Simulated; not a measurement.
# Heat carried by phonons in BaO (Fm-3m), part 2 of 2

Aim: the lattice thermal conductivity of BaO against temperature, and which phonons carry it.

What experiment has found for this phase:
- thermal conductivity 2.3 W/m/K near room temperature (given in “Combining the AFLOW GIBBS and Elastic Libraries to efficiently and robustly screen thermo-mechanical properties of solids”, 2017, arXiv:1611.05714)
- thermal conductivity 2.3 W/m/K near room temperature (given in “Predicting the lattice thermal conductivity of solids by solving the Boltzmann transport equation: AFLOW - AAPL an automated, accurate and efficient framework”, 2017, arXiv:1611.05481)

DFT LDA, scalar-relativistic, plane waves, PAW (the session's first sound run).

So far. Step 2 (A first coarse run): The start is under -2.9 GPa at this level and looks like an insulator or semiconductor on this mesh. Step 4 (Relaxing to small residual forces and stress): The residual pressure is -0.0066 GPa, small enough for phonons. The relaxed cell has a = 5.434 Å (conventional setting).

The database entry behind the starting cell differs from later determinations by our own check (about 0.7 % short), so it need not match the best structure at ambient conditions.

## 5. A new level, relaxed again

The functional, the potentials or the cutoff change, so the crystal is relaxed again at the new setting.

This step: DFT LDA, spin-orbit coupling, plane waves, PAW.

Contents of input.yaml:

```yaml
crystal:
  lattice:
    - [0.0, 2.7170090066, 2.7170090066]
    - [2.7170090066, 0.0, 2.7170090066]
    - [2.7170090066, 2.7170090066, 0.0]
  atoms:
    - { symbol: Ba, position: [0.0, 0.0, 0.0] }
    - { symbol: O, position: [0.5, 0.5, 0.5] }
kpoints:
  mp_grid: { grid: [9, 9, 9] }
hamiltonian:
  xc: lda
  pseudopotentials: { kind: paw_fr }
scf:
  occupations: { method: fixed }
output:
  forces: true
  stress: true
  eigenvalues: true
magnetization:
  noncollinear: true
  spin_orbit: true
relax:
  adjacent_minimum: "off"
  f_tol: 0.001
  max_steps: 60
  cell: { stress_tol: 0.01 }
```

Command:

```bash
$ dft run input.yaml --threads 16 --pin off --max-ram 30720MiB --backend cpu --events-out ev --progress --plain --runs-dir out
```

Numbers of over 12 decimals in the logs are rounded to 6 here.

Log:

```text
[...]
non-collinear run that drives no moment, with spin-orbit: no starting moment large enough to seed its density (crystal.atoms[].spin), no starting occupations that ask for one, no magnetisation constraint and no magnetic field, so the semilocal B_xc is pinned to zero
Crystal: 2 atoms, lattice volume = 40.115 Å³
Basis set: ecut = 420 eV, 749 PW (Γ)
Bands: 24, of which v1, the nominal top of the filled ones, is band 16 counted from 1 (15 counted from 0)
Symmetry: 48 space group operations + 48 with time reversal
[...]
k-points: 35 of 729
Projection manifold: j_resolved (fully-relativistic pseudo-atomic orbitals)
[...]
SCF iter   1: F=—  HF=-6342.881966 eV  |F-HF|=—  |Δ(HF+E_count)|=         —  Δρ=1.02e-1  dr2=3.67e0  dr2_m=0.00e0 (ungated)  ethr=3.10e-3  |M|=0.00e0 ∫|m|=0.00e0 μB  |m|>n=0.0e0 m-floor=0.0e0 τ_xc=0.0e0  β_m=0.30  ⟨swp⟩=5.7  Hψ=2071  notcnv=0  defer=132
[...]
SCF iter   8: F=-6342.194063 eV  HF=-6342.194063 eV  |F-HF|=3.52e-9  |Δ(HF+E_count)|=   2.43e-7  Δρ=2.81e-6  dr2=4.87e-9  dr2_m=0.00e0 (ungated)  ethr=6.25e-10  |M|=0.00e0 ∫|m|=0.00e0 μB  |m|>n=0.0e0 m-floor=0.0e0 τ_xc=0.0e0  ⟨swp⟩=11.7  Hψ=3319  notcnv=0
SCF 1 converged in 8 iterations: F = -6342.194063 eV  dr2 = 4.87e-9
[...]
relax step   1: F+E_penalty+E_count = -6342.19406285 eV  Δ(F+E_penalty+E_count) = +0.000e0 eV  max|allowed force component| = 3.681e-30 eV/Å  Δτ_max = 0.0000 Å  P = -0.028 GPa  Ω = 40.115 Å³  (8 SCF iters, dr2 threshold 1.00e-7 eV, accepted)
Crystal: 2 atoms, lattice volume = 40.076 Å³
Projection manifold: j_resolved (fully-relativistic pseudo-atomic orbitals)
[...]
SCF iter   5: F=-6342.194159 eV  HF=-6342.194159 eV  |F-HF|=3.55e-11  |Δ(HF+E_count)|=   1.55e-9  Δρ=5.46e-7  dr2=5.83e-11  dr2_m=0.00e0 (ungated)  ethr=1.23e-11  |M|=0.00e0 ∫|m|=0.00e0 μB  |m|>n=0.0e0 m-floor=0.0e0 τ_xc=0.0e0  ⟨swp⟩=7.7  Hψ=2306  notcnv=0
SCF 2 converged in 5 iterations: F = -6342.194159 eV  dr2 = 5.83e-11
relax step   2: F+E_penalty+E_count = -6342.19415932 eV  Δ(F+E_penalty+E_count) = -9.648e-5 eV  max|allowed force component| = 1.315e-30 eV/Å  Δτ_max = 0.0000 Å  P = +0.059 GPa  Ω = 40.076 Å³  energy of the carried Pulay correction = +1.003e-4 eV  (5 SCF iters, dr2 threshold 1.97e-9 eV, rejected (line search))
Crystal: 2 atoms, lattice volume = 40.102 Å³
Projection manifold: j_resolved (fully-relativistic pseudo-atomic orbitals)
[...]
SCF iter   6: F=-6342.194096 eV  HF=-6342.194096 eV  |F-HF|=1.82e-12  |Δ(HF+E_count)|=  3.09e-11  Δρ=5.67e-8  dr2=5.56e-13  dr2_m=0.00e0 (ungated)  ethr=1.00e-12  |M|=0.00e0 ∫|m|=0.00e0 μB  |m|>n=0.0e0 m-floor=0.0e0 τ_xc=0.0e0  ⟨swp⟩=7.5  Hψ=2719  notcnv=0
SCF 3 converged in 6 iterations: F = -6342.194096 eV  dr2 = 5.56e-13
relax step   3: F+E_penalty+E_count = -6342.19409618 eV  Δ(F+E_penalty+E_count) = -3.334e-5 eV  max|allowed force component| = 1.315e-30 eV/Å  Δτ_max = 0.0000 Å  P = +0.000 GPa  Ω = 40.102 Å³  energy of the carried Pulay correction = +3.225e-5 eV  (6 SCF iters, accepted)
Projection manifold: j_resolved (fully-relativistic pseudo-atomic orbitals)
[...]
SCF iter   4: F=-6342.194096 eV  HF=-6342.194096 eV  |F-HF|=9.09e-13  |Δ(HF+E_count)|=  2.73e-12  Δρ=2.47e-8  dr2=2.39e-13  dr2_m=0.00e0 (ungated)  ethr=1.00e-12  |M|=0.00e0 ∫|m|=0.00e0 μB  |m|>n=0.0e0 m-floor=0.0e0 τ_xc=0.0e0  ⟨swp⟩=12.9  Hψ=3105  notcnv=0
SCF 4 converged in 4 iterations: F = -6342.194096 eV  dr2 = 2.39e-13
relax step   4: F+E_penalty+E_count = -6342.19409618 eV  Δ(F+E_penalty+E_count) = -9.095e-13 eV  max|allowed force component| = 2.367e-30 eV/Å  Δτ_max = 0.0000 Å  P = -0.001 GPa  Ω = 40.102 Å³  stress off target by 1.15e-3 GPa  SCF on the basis re-selected at this cell (its energy is not comparable with the rows above)  (4 SCF iters)
[...]
SCF converged after 4 iterations
Magnetization: |M| = 0.0000 μB,  M = (+0.0000, +0.0000, +0.0000) μB
Absolute magnetization: 0.0000 μB (∫|m|)
  site 0: m = (+0.0000, +0.0000, +0.0000) μB, |m| = 0.0000 μB  (R = 1.12 Å)
  site 1: m = (+0.0000, +0.0000, +0.0000) μB, |m| = 0.0000 μB  (R = 1.12 Å)
Free energy (F): -6342.194096 eV
[...]
Internal energy: -6342.194096 eV  (E = F + TS)
E sigma→0 (E₀):  -6342.194096 eV
Fermi energy:    9.014118 eV
[...]
--- Stress (GPa, compression-positive) ---
       -0.001154      -0.000000      -0.000000
       -0.000000      -0.001154      -0.000000
       -0.000000      -0.000000      -0.001154
  P = ⅓ Tr σ = -0.0012 GPa (-0.012 kbar)
--- Band table (eV; the first three rows and the last of 35) ---
  k-point 0: bands = [... 12 lower, 8.4167, 8.4167, 8.4167, 8.4167, 12.6215, 12.6215, 13.6219, 13.6219, ... 4 higher]
  k-point 1: bands = [... 12 lower, 8.1980, 8.1980, 8.2486, 8.2486, 13.1513, 13.1513, 13.4354, 13.4354, ... 4 higher]
  k-point 2: bands = [... 12 lower, 7.8222, 7.8222, 7.8669, 7.8669, 13.2155, 13.2155, 14.4719, 14.4719, ... 4 higher]
  k-point 34: bands = [... 12 lower, 8.5355, 8.5355, 8.7778, 8.7778, 12.9427, 12.9427, 14.0013, 14.0013, ... 4 higher]
--- Relaxed structure (3 steps of the walk, 2 accepted, 1 SCFs on fresh bases) ---
[...]
cell:  # Å, volume = 40.1022 Å³
    - [0, 2.716727, 2.716727]
    - [2.716727, 0, 2.716727]
    - [2.716727, 2.716727, 0]
  atoms:
    - { symbol: Ba, position: [0, 0, 0] }
    - { symbol: O, position: [0.5, 0.5, 0.5] }
```

Elapsed: 5.3 s, on 16 threads of Arm Neoverse N1, shared host; peak memory 0.74 GiB.

Little changed from the start: no atom moved by 0.005 Å and no cell edge by 0.1 %.

This step gave:

```
pressure          : -0.001154 GPa
gap on the k-mesh : 1.741 eV
volume per atom   : 20.05 Å³
```

The residual pressure is -0.0012 GPa, small enough for phonons.

## 6. A first try at the third-order batch

This batch did not finish: the script that drives the runs cut it off, as soon as it could not fit the time left for it.

Contents of input.yaml:

```yaml
crystal:
  lattice:
    - [0.0, 2.7167272722, 2.7167272722]
    - [2.7167272722, 0.0, 2.7167272722]
    - [2.7167272722, 2.7167272722, 0.0]
  atoms:
    - { symbol: Ba, position: [0.0, 0.0, 0.0] }
    - { symbol: O, position: [0.5, 0.5, 0.5] }
kpoints:
  mp_grid: { grid: [6, 6, 6] }
hamiltonian:
  xc: lda
  pseudopotentials: { kind: paw_fr }
scf:
  occupations: { method: fixed }
output:
  eigenvalues: true
magnetization:
  noncollinear: true
  spin_orbit: true
phonons:
  method: fd
  dielectric: true
  qmesh: [6, 6, 6]
  temperatures: { t_max: 1000, t_step: 50 }
  qpath:
    path:
      - [[0.0, 0.0, 0.0], [0.5, 0.0, 0.5], [0.625, 0.25, 0.625]]
      - [[0.375, 0.375, 0.75], [0.0, 0.0, 0.0], [0.5, 0.5, 0.5], [0.5, 0.25, 0.75], [0.5, 0.0, 0.5]]
    npoints: 10
  third_order: { supercell: [3, 3, 3], pair_cutoff: 2.867 }
  lattice_thermal_conductivity:
    qmesh: [19, 19, 19]
    temperatures: [100.0, 150.0, 200.0, 300.0, 400.0, 500.0, 600.0, 800.0]
    isotope_mass_variance:
      - { species: Ba, variance: 6.237e-05 }
      - { species: O, variance: 3.359e-05 }
```

Log:

```text
Warning: phonons.dielectric: true without phonons.rigid_motions: the static dielectric tensor ε⁰ will be withheld (ε∞, Z* and the rows of modes are given); for a crystal or a slab, whose only rigid motions are the translations, set phonons.rigid_motions: translations
Warning: phonons.third_order: as it is cut ahead of every solve, the batch solves 35 displaced supercells where 26 would do. It runs under 48 of the 1296 operations that the crystal's space group holds on the batch's supercell: the run's FFT boxes carry no more. The force constants lose no accuracy. For the smaller batch, try basis.xc_grid above 1 where it is 1, a denser FFT box (accuracy: high where it is lower, or a larger basis.ecutrho_ratio), or the same crystal shifted so that one of its atoms lies at the cell's origin: each can bring back operations that the batch needs, and none is sure to; [rest of the remark cut]
Engine: dft, aarch64-unknown-linux-gnu
Pseudopotentials: kind: paw_fr
Pseudopotential: Ba, paw_fr, valence charge 10, recommended cutoff 420 eV (normal), Ba.paw#standard-fr
Pseudopotential: O, paw_fr, valence charge 6, recommended cutoff 420 eV (normal), O.paw#standard-fr
Functional definition: SPW92
  exchange = slater_x
  correlation = pw_c
non-collinear run that drives no moment, with spin-orbit: no starting moment large enough to seed its density (crystal.atoms[].spin), no starting occupations that ask for one, no magnetisation constraint and no magnetic field, so the semilocal B_xc is pinned to zero
Crystal: 12 atoms, lattice volume = 240.613 Å³
Basis set: ecut = 420 eV, 4661 PW (Γ), FFT grids on a1, −a1+a2+a3, −a1+a3
Bands: 120, of which v1, the nominal top of the filled ones, is band 96 counted from 1 (95 counted from 0)
Symmetry: 24 space group operations + 24 with time reversal
k-points: 16 of 36
Projection manifold: j_resolved (fully-relativistic pseudo-atomic orbitals)
Non-local potential: Ba, projectors of the file, l = 0: 3, l = 1: 4, l = 2: 4, l = 3: 4
Non-local potential: O, projectors of the file, l = 0: 2, l = 1: 4, l = 2: 2
PAW form: soft (Blöchl's): semilocal exchange-correlation on the pseudo side does not see the compensation charge
PAW frozen core: Ba, regenerated for the run's functional, and the local potential with it (the file was generated under x = pbe(κ = 0.804, μ = 0.219515), c = pbe(β = 0.066725))
PAW frozen core: O, regenerated for the run's functional, and the local potential with it (the file was generated under x = pbe(κ = 0.804, μ = 0.219515), c = pbe(β = 0.066725))
PAW one-centre angular grid: Ba, 194 points (default); XC on 64 Gauss nodes
PAW one-centre angular grid: O, 110 points (default); XC on 64 Gauss nodes
Initial density: handed on by an earlier stage of this run
Initial wavefunctions: those handed on with the density
Functional: x = slater, c = lda
[...]
spin=Noncollinear: Resta preconditioning applied to the charge; magnetization (m_x, m_y, m_z) channels mix plain (no charge-response kernel on spin).
[...]
SCF 7 converged in 7 iterations: F = -38053.164534 eV  dr2 = 5.19e-11
[...]
Projection manifold: j_resolved (fully-relativistic pseudo-atomic orbitals)
[...]
spin=Noncollinear: Resta preconditioning applied to the charge; magnetization (m_x, m_y, m_z) channels mix plain (no charge-response kernel on spin).
[...]
SCF 8 converged in 8 iterations: F = -38053.164534 eV  dr2 = 1.40e-12
[...]
spin=Noncollinear: Resta preconditioning applied to the charge; magnetization (m_x, m_y, m_z) channels mix plain (no charge-response kernel on spin).
[...]
k-points: 15 of 36
[...]
k-points: 15 of 36 (time reversal used)
[...]
k-points: 13 of 36
[...]
k-points: 13 of 36 (time reversal used)
[...]
k-points: 12 of 36
[...]
Symmetry: 96 space group operations + 96 with time reversal
k-points: 10 of 36
[...]
Symmetry: 72 space group operations + 72 with time reversal
k-points: 7 of 36
[...]
Bands: 540, of which v1, the nominal top of the filled ones, is band 432 counted from 1 (431 counted from 0)
k-points: 3 of 8
[...]
Symmetry: 12 space group operations + 12 with time reversal
k-points: 4 of 8
[...]
eigensolver tolerance schedule: the retry pair's looser diagonalisation over-reported the residual by 16069.04 of it (diagonalisation noise at an unbounded share of the residual, at the tolerance the schedule requests for it); recorded, not acted on — ethr = c·dr2/N_el stays at c = 1.0e-1
[...]
spin=Noncollinear: Resta preconditioning applied to the charge; magnetization (m_x, m_y, m_z) channels mix plain (no charge-response kernel on spin).
[...]
SCF 55 converged in 6 iterations: F = -171239.240445 eV  dr2 = 4.05e-10
[...]
Symmetry: 6 space group operations + 6 with time reversal
Projection manifold: j_resolved (fully-relativistic pseudo-atomic orbitals)
[...]
spin=Noncollinear: Resta preconditioning applied to the charge; magnetization (m_x, m_y, m_z) channels mix plain (no charge-response kernel on spin).
[...]
SCF 56 converged in 9 iterations: F = -171239.238028 eV  dr2 = 6.03e-10
k-points: 6 of 8
Projection manifold: j_resolved (fully-relativistic pseudo-atomic orbitals)
[...]
spin=Noncollinear: Resta preconditioning applied to the charge; magnetization (m_x, m_y, m_z) channels mix plain (no charge-response kernel on spin).
[...]
SCF 57 converged in 10 iterations: F = -171239.232809 eV  dr2 = 2.79e-10
Projection manifold: j_resolved (fully-relativistic pseudo-atomic orbitals)
[...]
spin=Noncollinear: Resta preconditioning applied to the charge; magnetization (m_x, m_y, m_z) channels mix plain (no charge-response kernel on spin).
[...]
SCF 58 converged in 9 iterations: F = -171239.238402 eV  dr2 = 5.15e-10
k-points: 8
Projection manifold: j_resolved (fully-relativistic pseudo-atomic orbitals)
```

Run time: 45 min. Hardware: 16 threads.

The run was cut off at its time limit.

## 7. Outcome

| Quantity | Value |
| --- | --- |
| conductivity | not obtained on sound settings |

No conductivity was obtained: the third-order run did not finish in the time allowed.

[Logs are printed without paths, hosts, clocks, repeated set-up lines and the standing remarks that a program may print on its own settings, such as how far it seeks lower states.]

[Hosts, paths, dates, database ids (printed as entryN), source tags and the programs' standing remarks are cut or masked in the printed files.]

[A step with changed settings may run another functional than the one named; its input shows which.]
